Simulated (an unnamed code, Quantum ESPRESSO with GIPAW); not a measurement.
## Solid-state NMR of CaClF (Rorisite) by GIPAW

Aim: the magnetic shielding tensor of every site in CaClF (Rorisite) and the field gradients at its nuclei.

Calculated with Quantum ESPRESSO with GIPAW 8.0dev (patched build); DFT, PBE, plane-wave PAW (pslibrary 1.0.0 recipes), scalar-relativistic, GIPAW; a patched development version of the program.

## Step 1: Starting point

It takes space group P4/nmm (No. 129, tetragonal). The conventional cell has a = 3.894 Å, b = 3.894 Å, c = 6.818 Å, α = 90.00°, β = 90.00°, γ = 90.00°. Nearest to Ca lie 4 F at 2.36 Å and 5 Cl at 2.96 to 3.05 Å. Cl has 5 Ca at 2.96 to 3.05 Å nearest. Nearest to F lie 4 Ca at 2.36 Å. Farther neighbours and most contacts between anions are not listed.

The cell is an entry of the Crystallography Open Database; it need not be the form that is stable at ambient conditions.

A relaxation of the atoms beforehand (Quantum ESPRESSO with GIPAW) moved none by more than 0.003 Å.

## Step 2: Self-consistent run

GIPAW is a response on top of the ground state, so the wavefunctions come first. Their errors pass straight into the induced current, hence the tight threshold. No empty states are asked for: the response is solved without them. The mesh has a spacing of 0.41 Å⁻¹ at most. The PAW files were made with ld1.x from the pslibrary 1.0.0 recipes, with GIPAW reconstruction switched on.

scf.in reads:

```
&control
  calculation = 'scf'
  prefix = 'x'
  outdir = './tmp/'
  pseudo_dir = './'
/
&system
  ibrav = 0
  nat = 6
  ntyp = 3
  ecutwfc = 55
  ecutrho = 330
  nbnd = 24
/
&electrons
  conv_thr = 1.0d-10
  mixing_beta = 0.7
  electron_maxstep = 100
/
ATOMIC_SPECIES
  Ca 40.078 Ca.pbe-spn-kjpaw_psl.1.0.0-gipaw.UPF
  Cl 35.450 Cl.pbe-n-kjpaw_psl.1.0.0-gipaw.UPF
  F 18.998 F.pbe-n-kjpaw_psl.1.0.0-gipaw.UPF
CELL_PARAMETERS angstrom
  3.89400000 0.00000000 0.00000000
  0.00000000 3.89400000 0.00000000
  0.00000000 0.00000000 6.81800000
ATOMIC_POSITIONS crystal
  Ca 0.00000000 0.50000000 0.80380000
  Ca 0.50000000 0.00000000 0.19620000
  Cl 0.00000000 0.50000000 0.35680000
  Cl 0.50000000 0.00000000 0.64320000
  F 0.50000000 0.50000000 0.00000000
  F 0.00000000 0.00000000 0.00000000
K_POINTS automatic
  4 4 3 0 0 0
```

On the command line:

```console
> mpirun -np 2 pw.x -nk 2 -in scf.in > scf.out
```

What it wrote:

```text
using ibrav=0 with symmetry is DISCOURAGED, use correct ibrav instead

     bravais-lattice index     =            0
     lattice parameter (alat)  =       7.3586  a.u.
     unit-cell volume          =     697.6627 (a.u.)^3
     number of atoms/cell      =            6
     number of atomic types    =            3
     number of electrons       =        48.00
     number of Kohn-Sham states=           24
     kinetic-energy cutoff     =      55.0000  Ry
     charge density cutoff     =     330.0000  Ry
     scf convergence threshold =      1.0E-10
     mixing beta               =       0.7000
     number of iterations used =            8  plain     mixing
     Exchange-correlation= SLA-PW-PBX-PBC
                           (   1   4   3   4   0   0   0)
[...]
Ca               10.00    40.07800     Ca( 1.00)
     Cl                7.00    35.45000     Cl( 1.00)
     F                 7.00    18.99800     F ( 1.00)

     16 Sym. Ops., with inversion, found ( 8 have fractional translation)
[...]
number of k points=    12
[...]
Dense  grid:    70651 G-vectors     FFT dimensions: (  48,  48,  75)

     Smooth grid:    38473 G-vectors     FFT dimensions: (  36,  36,  64)

     Check: negative core charge=   -0.000002

     Initial potential from superposition of free atoms

     starting charge      47.9903, renormalised to      48.0000
     Starting wfcs are   32 randomized atomic wfcs

     Self-consistent Calculation

     iteration #  1     ecut=    55.00 Ry     beta= 0.70
     Davidson diagonalization with overlap
     ethr =  1.00E-02,  avg # of iterations =  1.6

     total energy              =    -545.12590644 Ry
     estimated scf accuracy    <       0.54026161 Ry

     iteration #  2     ecut=    55.00 Ry     beta= 0.70
     Davidson diagonalization with overlap
     ethr =  1.13E-03,  avg # of iterations =  6.5

     total energy              =    -545.34478565 Ry
     estimated scf accuracy    <       0.73458225 Ry

     iteration #  3     ecut=    55.00 Ry     beta= 0.70
     Davidson diagonalization with overlap
     ethr =  1.13E-03,  avg # of iterations =  4.6

     total energy              =    -545.48513744 Ry
     estimated scf accuracy    <       0.01236886 Ry

[...]
total energy              =    -545.50605651 Ry
[...]
iteration # 21     ecut=    55.00 Ry     beta= 0.70
     Davidson diagonalization with overlap
     ethr =  6.07E-13,  avg # of iterations =  1.6

     total energy              =    -545.50605651 Ry
     estimated scf accuracy    <          1.9E-10 Ry

     iteration # 22     ecut=    55.00 Ry     beta= 0.70
     Davidson diagonalization with overlap
     ethr =  3.87E-13,  avg # of iterations =  2.0

     End of self-consistent calculation
     [one-electron energies left out]

!    total energy              =    -545.50605651 Ry
     total all-electron energy =     -4968.210695 Ry
     estimated scf accuracy    <          4.7E-11 Ry

     The total energy is the sum of the following terms:
     one-electron contribution =    -118.09652669 Ry
     hartree contribution      =      83.85782361 Ry
     xc contribution           =     -65.52881155 Ry
     ewald contribution        =    -212.52233754 Ry
     one-center paw contrib.   =    -233.21620435 Ry

     convergence has been achieved in  22 iterations
[...]
JOB DONE.
```

It converged in 22 cycles to an estimated accuracy of 5e-11 Ry, on 12 irreducible k-points.

## Step 3: Shieldings

The job finds the current that a weak uniform field induces (applied as a long wave, q_gipaw) and the field that this current makes at each nucleus. On atoms with p or d valence electrons much of the paramagnetic part arises close to the nucleus, where the PAW partial waves rebuild the true states. pawproj makes the reconstruction use the PAW data sets' own projectors.

nmr.in reads:

```
&inputgipaw
  job = 'nmr'
  prefix = 'x'
  tmp_dir = './tmp/'
  restart_mode = 'from_scratch'
  verbosity = 'low'
  q_gipaw = 0.01
  spline_ps = .true.
  conv_threshold = 1.0d-14
  use_nmr_macroscopic_shape = .true.
  pawproj(1) = .true.
  pawproj(2) = .true.
  pawproj(3) = .true.
/
```

On the command line:

```console
> mpirun -np 2 gipaw.x -nk 2 -in nmr.in > nmr.out
```

What it wrote:

```text
[banner, memory and clock lines left out]
[a note of our patched build left out]

     Parallelizing q-star over 1 images

     IMPORTANT: XC functional enforced from input :
     Exchange-correlation= PBE
                           (   1   4   3   4   0   0   0)
     Any further DFT definition will be discarded
     Please, verify this is what you really want

     Check: negative core charge=   -0.000002
[...]
projs nearly linearly dependent: l=0  n1,n2= 1, 2  s=  0.99170024
[...]
alpha_pv=     76.0042 eV

     spline_ps is .false., expect some extrapolation errors

     q-space interpolation up to    66.00 Rydberg

     GIPAW job: nmr
     NMR macroscopic correction: yes
             0.6667          0.0000          0.0000
             0.0000          0.6667          0.0000
             0.0000          0.0000          0.6667
[...]
Computing the magnetic susceptibility     isolve=0    ethr=  0.1000E-13
     Starting from scratch
     k-point #    1 of     6      pool #  1
[...]
End of magnetic susceptibility calculation

     f-sum rule (1st term):
           -47.5558          0.0000          0.0000
             0.0000        -47.5558          0.0000
             0.0000          0.0000        -47.5445

     f-sum rule (2nd term):
            -1.6086          0.0000          0.0000
             0.0000         -1.6086          0.0000
             0.0000          0.0000         -1.6053

     f-sum rule (should be   -49.1448):
           -49.1644          0.0000          0.0000
             0.0000        -49.1644          0.0000
             0.0000          0.0000        -49.1498

[... susceptibilities left out ...]
     Contributions to the NMR chemical shifts: -------------------------------

     Macroscopic shape contribution in ppm:                   10.12
            10.0850         -0.0000         -0.0000
            -0.0000         10.0850         -0.0000
            -0.0000         -0.0000         10.1914

     Core contribution in ppm:

     Atom  1  Ca  pos: (  0.000000  0.500000  1.407372)  core sigma:        1265.05
     Atom  2  Ca  pos: (  0.500000  0.000000  0.343526)  core sigma:        1265.05
     Atom  3  Cl  pos: (  0.000000  0.500000  0.624721)  core sigma:        1050.85
     Atom  4  Cl  pos: (  0.500000  0.000000  1.126178)  core sigma:        1050.85
     Atom  5  F   pos: (  0.500000  0.500000  0.000000)  core sigma:         306.42
     Atom  6  F   pos: (  0.000000  0.000000  0.000000)  core sigma:         306.42

     Bare contribution in ppm:

     Atom  1  Ca  pos: (  0.000000  0.500000  1.407372)  bare sigma:         103.72
[...]
Atom  2  Ca  pos: (  0.500000  0.000000  0.343526)  bare sigma:         103.72
[...]
Atom  3  Cl  pos: (  0.000000  0.500000  0.624721)  bare sigma:          64.62
[...]
Atom  4  Cl  pos: (  0.500000  0.000000  1.126178)  bare sigma:          64.62
[...]
Atom  5  F   pos: (  0.500000  0.500000  0.000000)  bare sigma:          67.36
[...]
Atom  6  F   pos: (  0.000000  0.000000  0.000000)  bare sigma:          67.36
[...]
Diamagnetic contribution in ppm:

     Atom  1  Ca  pos: (  0.000000  0.500000  1.407372)  dia sigma:          -4.22
[...]
Atom  2  Ca  pos: (  0.500000  0.000000  0.343526)  dia sigma:          -4.22
[...]
Atom  3  Cl  pos: (  0.000000  0.500000  0.624721)  dia sigma:          -8.17
[...]
Atom  4  Cl  pos: (  0.500000  0.000000  1.126178)  dia sigma:          -8.17
[...]
Atom  5  F   pos: (  0.500000  0.500000  0.000000)  dia sigma:          43.11
[...]
Atom  6  F   pos: (  0.000000  0.000000  0.000000)  dia sigma:          43.11
[...]
Paramagnetic contribution in ppm:

     Atom  1  Ca  pos: (  0.000000  0.500000  1.407372)  para sigma:        -506.12
[...]
Atom  2  Ca  pos: (  0.500000  0.000000  0.343526)  para sigma:        -506.12
[...]
Atom  3  Cl  pos: (  0.000000  0.500000  0.624721)  para sigma:        -494.36
[...]
Atom  4  Cl  pos: (  0.500000  0.000000  1.126178)  para sigma:        -494.36
[...]
Atom  5  F   pos: (  0.500000  0.500000  0.000000)  para sigma:          75.30
[...]
Atom  6  F   pos: (  0.000000  0.000000  0.000000)  para sigma:          75.30
[...]
Paramagnetic US occ-occ contribution in ppm:

     Atom  1  Ca  pos: (  0.000000  0.500000  1.407372)  para_oo sigma:          -1.52
[...]
Atom  2  Ca  pos: (  0.500000  0.000000  0.343526)  para_oo sigma:          -1.52
[...]
Atom  3  Cl  pos: (  0.000000  0.500000  0.624721)  para_oo sigma:           0.51
[...]
Atom  4  Cl  pos: (  0.500000  0.000000  1.126178)  para_oo sigma:           0.51
[...]
Atom  5  F   pos: (  0.500000  0.500000  0.000000)  para_oo sigma:           1.18
[...]
Atom  6  F   pos: (  0.000000  0.000000  0.000000)  para_oo sigma:           1.18
[...]
Paramagnetic US L_R Q_R contribution in ppm:

     Atom  1  Ca  pos: (  0.000000  0.500000  1.407372)  para_lq sigma:         272.60
[...]
Atom  2  Ca  pos: (  0.500000  0.000000  0.343526)  para_lq sigma:         272.60
[...]
Atom  3  Cl  pos: (  0.000000  0.500000  0.624721)  para_lq sigma:         151.04
[...]
Atom  4  Cl  pos: (  0.500000  0.000000  1.126178)  para_lq sigma:         151.04
[...]
Atom  5  F   pos: (  0.500000  0.500000  0.000000)  para_lq sigma:        -311.42
[...]
Atom  6  F   pos: (  0.000000  0.000000  0.000000)  para_lq sigma:        -311.42
[...]
Total NMR chemical shifts in ppm: ---------------------------------------
     (adopting the Simpson convention for anisotropy and asymmetry)-----------

     Atom  1  Ca  pos: (  0.000000  0.500000  1.407372)  Total sigma:        1139.64
          1147.0173          0.0000          0.0000
             0.0000       1147.0173         -0.0000
            -0.0000         -0.0000       1124.8738

     Ca      1    anisotropy:    -22.14    eta:    0.0000
[...]
Atom  2  Ca  pos: (  0.500000  0.000000  0.343526)  Total sigma:        1139.64
[... its tensor is left out ...]
     Atom  3  Cl  pos: (  0.000000  0.500000  0.624721)  Total sigma:         774.61
           778.7817         -0.0000          0.0000
             0.0000        778.7817         -0.0000
            -0.0000         -0.0000        766.2530

     Cl      3    anisotropy:    -12.53    eta:    0.0000
[...]
Atom  4  Cl  pos: (  0.500000  0.000000  1.126178)  Total sigma:         774.61
[... its tensor is left out ...]
     Atom  5  F   pos: (  0.500000  0.500000  0.000000)  Total sigma:         192.06
           178.5183         -0.0000          0.0000
             0.0000        178.5183         -0.0000
             0.0000          0.0000        219.1538

     F       5    anisotropy:     40.64    eta:    0.0000
[...]
Atom  6  F   pos: (  0.000000  0.000000  0.000000)  Total sigma:         192.06
[... its tensor is left out ...]
```

The f-sum rule is met to 0.020 of 49.1 (0.04 %). Converged shieldings require that this miss be small, but a small miss does not prove them.

From the symmetric part of each tensor, with principal values σ11 ≤ σ22 ≤ σ33: σ_iso is their mean, the span is σ33 − σ11 and the skew 3(σ_iso − σ22)/span. (gipaw.x prints an anisotropy in another convention.)

```tsv
site	atom no.	atoms in cell	σ_iso (ppm)	span (ppm)	skew
Ca	1	2	1130	22	-1.00
Cl	3	2	764.5	12.6	-1.00
F	5	2	181.9	40.5	1.00
```

The printed totals hold a macroscopic shape term of 10.1 ppm, which is taken off the shieldings here and below (some reference lines add a sphere's term back, as they say). It is the term of a spherical sample, from the valence susceptibility, a rough estimate, since the susceptibility converges slowly and lacks part of the PAW terms. Differences within the crystal don't depend on it, but shieldings of different compounds can't be compared to better than a few ppm without it.

An axis of order three or more runs through Ca, Cl and F, so two principal values coincide and the skew is ±1. In this run the largest span is that of F (site symmetry -4m2), with principal values 168.4, 168.4 and 209.0 ppm.

How the isotropic values are made up (ppm). The core part is that of the free atom's core; bare is the current of the smooth valence states; the last two are what the PAW spheres add to the diamagnetic and the paramagnetic current:

```tsv
site	core	bare	reconstruction, dia	reconstruction, para
Ca	1265.0	103.7	-4.2	-235.0
Cl	1050.8	64.6	-8.2	-342.8
F	306.4	67.4	43.1	-234.9
```

## Step 4: Quadrupolar couplings

43Ca and 35Cl have a quadrupole moment, which couples to the field gradient and broadens the lines. The gradient is a property of the ground-state density and needs no response; it is taken from a second code that counts the whole PAW charge. C_Q = eQV_zz/h, with Q = -0.0408 barn for 43Ca, -0.08112 barn for 35Cl.

This step: DFT, PBE, plane-wave PAW, default files (PAW set soft_2), scalar-relativistic, field gradients (unnamed code), on the same atoms.

input.yaml reads:

```yaml
crystal:
  lattice:
    - [3.894, 0.0, 0.0]
    - [0.0, 3.894, 0.0]
    - [0.0, 0.0, 6.818]
  atoms:
    - { symbol: Ca, position: [0.0, 0.5, 0.8038] }
    - { symbol: Ca, position: [0.5, 0.0, 0.1962] }
    - { symbol: Cl, position: [0.0, 0.5, 0.3568] }
    - { symbol: Cl, position: [0.5, 0.0, 0.6432] }
    - { symbol: F, position: [0.5, 0.5, 0.0] }
    - { symbol: F, position: [0.0, 0.0, 0.0] }
kpoints:
  mp_grid: { grid: [5, 5, 3] }
scf:
  occupations: { method: fixed }
hamiltonian:
  xc: pbe
output:
  forces: false
  stress: false
  efg: { quadrupole_moments_barn: { Ca: -0.0408, Cl: -0.08112 } }
```

On the command line:

```console
> dft run input.yaml --threads 2 --pin off --max-ram 4096MiB --backend cpu --events-out ev --progress --plain --runs-dir out
```

What it wrote:

```text
[... set-up, SCF cycles and energies left out ...]
--- PAW observables at the nuclei: V_zz in 10²¹ V/m², potentials from the cell's mean, atoms counted from 1 ---
  atom   1  Ca V_zz =    +0.508551   η = 0.0000   by run symmetry: allowed   C_q = -0.5017 MHz
  atom   2  Ca V_zz =    +0.508551   η = 0.0000   by run symmetry: allowed   C_q = -0.5017 MHz
  atom   3  Cl V_zz =    -1.967179   η = 0.0000   by run symmetry: allowed   C_q = +3.8586 MHz
  atom   4  Cl V_zz =    -1.967179   η = 0.0000   by run symmetry: allowed   C_q = +3.8586 MHz
  atom   5  F  V_zz =    +0.675598   η = 0.0000   by run symmetry: allowed
  atom   6  F  V_zz =    +0.675598   η = 0.0000   by run symmetry: allowed
[the lines on potentials at the nuclei are left out]
```

The job ended after 1.2 s (2 threads; peak memory 0.35 GiB; 2 s of CPU time).

[end of part 1 of 2]

[Banner, clock, file and message-heading lines were taken out of the pw.x and gipaw.x logs.]

[Logs are printed without paths, hosts, clocks, repeated set-up lines and the standing remarks that a program may print on its own settings, such as how far it seeks lower states.]

[Hosts, paths, dates, database ids (printed as entryN), source tags and the programs' standing remarks are cut or masked in the printed files.]

[Where no reference line passes its bar on scatter, no shift is given, so a measured shift of this compound may stand uncompared.]
